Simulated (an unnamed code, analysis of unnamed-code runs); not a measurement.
# H centre (neutral interstitial F) in BaF2: hyperfine coupling, PBE, part 2 of 2

How near does this set-up come to the measured hyperfine coupling? Subject: H centre (neutral interstitial F) in BaF2. Set-up: PBE, 96-site cell, PBE lattice, 300 eV, k: the single point 1/4 1/4 1/4 then 2x2x2 shifted 0.5 0.5 0.5. The model is a cell of 96 host atoms with 1 F put in. The isotropic coupling follows from the spin density at the nucleus, the nuclear g-factor and the total spin. This set-up takes another basis size than the usual one.

unnamed code; PBE, 96-site cell, PBE lattice, 300 eV, k: the single point 1/4 1/4 1/4 then 2x2x2 shifted 0.5 0.5 0.5.

So far: Set-up; Relaxation, charge 0.

### Step 2. Relaxation, charge 0 (continued)

Level of this step: plane-wave PAW DFT, PBE; relaxation of all atoms of a defect supercell (unnamed code).

Relaxation path:

```
step  energy less that of the first step (eV)  largest force component (eV/Å)
   1                                   0.0000                          0.8617
   2                                  -0.1403                          0.4509
   3                                  -0.3870                          0.0712
   4                                  -0.4064                          0.0444
   5                                  -0.4085                          0.0452
   6                                  -0.4098                          0.0394
   7                                  -0.4138                          0.0028
   8                                  -0.4138                          0.0028
```

Forces are held to the 6 operations that the run works with; a distortion that breaks them can't arise in this run.

The atoms that moved most (Å):

```
atom      dx      dy      dz  length
 F97  -0.298  -0.298  -0.298   0.517
 F12  -0.205  -0.205  -0.205   0.355
  F6  -0.091   0.073   0.073   0.138
  F7   0.073  -0.091   0.073   0.138
  F8   0.073   0.073  -0.091   0.138
Ba85   0.039   0.039   0.039   0.068
 F31   0.003  -0.060   0.003   0.060
 F20   0.003   0.003  -0.060   0.060
```

Neighbours of F97 at the end:

```
atom  distance (Å)
 F12         2.119
  F6         2.700
  F7         2.700
  F8         2.700
Ba16         2.832
Ba50         2.832
Ba27         2.832
 F11         2.992
 F10         2.992
  F9         2.992
```

This step gave:

* free energy: -243080.0321 eV
* total moment: 1.000 μB
* integral of the absolute spin density: 1.277 μB
* spin contamination: 0.002105

The relaxation ends 4.3 meV an atom lower, with a largest force component of 0.0028 eV/Å.

### Step 3. Contact spin densities

The relaxed structure is kept, and the final numbers are taken at the final level and k-points.

This step: plane-wave PAW DFT, PBE; single point of a defect supercell.

Contents of point/input.yaml:

```yaml
crystal:
  lattice:
    - [12.45349846, 0.0, 0.0]
    - [0.0, 12.45349846, 0.0]
    - [0.0, 0.0, 12.45349846]
  atoms:
    - { symbol: Ba, position: [0.001414181, 0.001414181, 0.001414181] }
    - { symbol: Ba, position: [0.002154962, 0.252057683, 0.252057683] }
[... 3 atom lines left out ...]
    - { symbol: F, position: [0.117698133, 0.380873016, 0.380873016] }
    - { symbol: F, position: [0.380873016, 0.117698133, 0.380873016] }
    - { symbol: F, position: [0.380873016, 0.380873016, 0.117698133] }
[... 3 atom lines left out ...]
    - { symbol: F, position: [0.374774436, 0.374774436, 0.374774436] }
[... 3 atom lines left out ...]
    - { symbol: Ba, position: [0.246608039, 0.246608039, 0.500006986] }
[... 3 atom lines left out ...]
    - { symbol: F, position: [0.375225408, 0.375225408, 0.620200467] }
[... 6 atom lines left out ...]
    - { symbol: Ba, position: [0.246608039, 0.500006986, 0.246608039] }
[... 3 atom lines left out ...]
    - { symbol: F, position: [0.375225408, 0.620200467, 0.375225408] }
[... 18 atom lines left out ...]
    - { symbol: Ba, position: [0.500006986, 0.246608039, 0.246608039] }
[... 3 atom lines left out ...]
    - { symbol: F, position: [0.620200467, 0.375225408, 0.375225408] }
[... 30 atom lines left out ...]
    - { symbol: Ba, position: [0.503132415, 0.503132415, 0.503132415] }
[... 11 atom lines left out ...]
    - { symbol: F, position: [0.276554991, 0.276554991, 0.276554991] }
basis:
  ecutwfc: 300
  xc_grid: 2
hamiltonian:
  xc: pbe
kpoints:
  mp_grid: { grid: [2, 2, 2], shift: [0.5, 0.5, 0.5] }
magnetization:
  spin_polarized: true
  initial_magnetization: 1
  spin_locking: { lock_magnetization: hard }
scf:
  occupations: { method: fermi_dirac, width: 0.01 }
  max_iter: 120
output:
  forces: true
  efg: {}
  eigenvalues: true
checkpoint:
  read: "../relax.run"
```

Command:

```
> dft run input.yaml --threads 4 --pin off --max-ram 7536MiB --backend cpu --events-out ev --progress --plain --runs-dir out
```

Numbers of over 12 decimals in the logs are rounded to 6 here.

The program printed:

```text
[...]
Ba: output.efg is read without spin–orbit coupling, which moves field gradients at and beside such atoms by some per cent and up to a factor of two; PAW files take it under magnetization.noncollinear and magnetization.spin_orbit
[...]
Crystal: 97 atoms, lattice volume = 1931.408 Å³
Basis set: ecut = 300 eV, 22887 PW (Γ), exchange–correlation on 144×144×144 points (8 copies of the dense FFT grid, shifted against one another)
Bands: 485, of which v1, the nominal top of the filled ones, is band 388 counted from 1 (387 counted from 0)
Symmetry: 6 space group operations
[...]
k-points: 2 of 8 (time reversal used)
[...]
Starting moments: Σ|m| = 1 μB on 97 of 97 sites; this step starts from the density that it was given
[...]
atom  12  F  V_zz =   +16.044475   η = 0.0000   by run symmetry: allowed
[...]
atom  16  Ba V_zz =    -3.602912   η = 0.0941   by run symmetry: allowed
[...]
atom  27  Ba V_zz =    -3.602912   η = 0.0941   by run symmetry: allowed
[...]
atom  31  F  V_zz =    +0.531317   η = 0.0140   by run symmetry: allowed
[...]
atom  50  Ba V_zz =    -3.602912   η = 0.0941   by run symmetry: allowed
[...]
atom  85  Ba V_zz =    +5.809113   η = 0.0000   by run symmetry: allowed
[...]
atom  97  F  V_zz =   +26.329812   η = 0.0000   by run symmetry: allowed
[...]
--- Band table (eV) ---
[...]
[... further k-points left out ...]
[key lines of the parts left out:]
SCF converged after 7 iterations
Magnetization: 1.0000 μB (388.0000 up, 387.0000 down)
Free energy (F): -243080.031828 eV
Fermi energy:    3.252006 (↑ 6.624973, ↓ 3.251857) eV
```

Wall time 1.7 min (4 threads of Intel Xeon Platinum 8488C (Sapphire Rapids), shared host); peak memory 5.4 GiB; 6.6 min of CPU time.

The column dr2 measures how far the density is from self-consistency, as an energy; F and HF (Harris–Foulkes) agree once it is small.

This step gave:

| Quantity | Value |
| --- | --- |
| free energy | -243080.0318 eV |
| total moment | 1 μB |
| integral of the absolute spin density | 1.278 μB |
| spin contamination | 0.002109 |

The largest moments in the atoms' spheres: F97 0.50, F12 0.33, F11 0.02, F9 0.02, F10 0.02, F5 0.02 μB.

Isotropic hyperfine couplings from the contact spin densities (Fermi contact term with core polarisation, no dipolar part), the largest:

```
atom  isotope  distance from the centre (Å)  contact spin density (e/Å³)  A (MHz)
 F12      19F                          0.80                        0.370    230.7
 F97      19F                          1.32                        0.293    182.4
Ba16    137Ba                          2.58                      -0.0837     -6.2
Ba27    137Ba                          2.58                      -0.0837     -6.2
Ba50    137Ba                          2.58                      -0.0837     -6.2
  F9      19F                          3.82                      0.00901      5.6
 F10      19F                          3.82                      0.00901      5.6
 F11      19F                          3.82                      0.00901      5.6
  F5      19F                          4.56                      0.00860      5.4
 F89      19F                          6.20                      0.00777      4.8
```

### Step 4. Outcome

```yaml
19f_on_the_interstitial_side_contact_part: 182.4 MHz
19f_on_the_lattice_side_contact_part: 230.7 MHz
integral_of_the_absolute_spin_density: 1.28 μB
time_of_the_whole_chain: 7.8 min on 4 threads
```

19F on the interstitial side, contact part: computed 182.4 MHz, measured 742.7 MHz; 560.3 MHz (75 %) below the measurement. 19F on the lattice side, contact part: computed 230.7 MHz, measured 689.4 MHz; 458.7 MHz (67 %) below the measurement. Only the isotropic (Fermi contact) part is computed, with core polarisation; no vibrational averaging. Limits: the cell was relaxed at this lower cutoff, where the basis error moves the lattice constant.

[Logs are printed without paths, hosts, clocks, repeated set-up lines and the standing remarks that a program may print on its own settings, such as how far it seeks lower states.]

[Hosts, paths, dates, database ids (printed as entryN), source tags and the programs' standing remarks are cut or masked in the printed files.]

[For some hosts the program warned that the k-mesh of the response run may be too coarse for force constants and the static dielectric constant; such warnings are not shown here.]
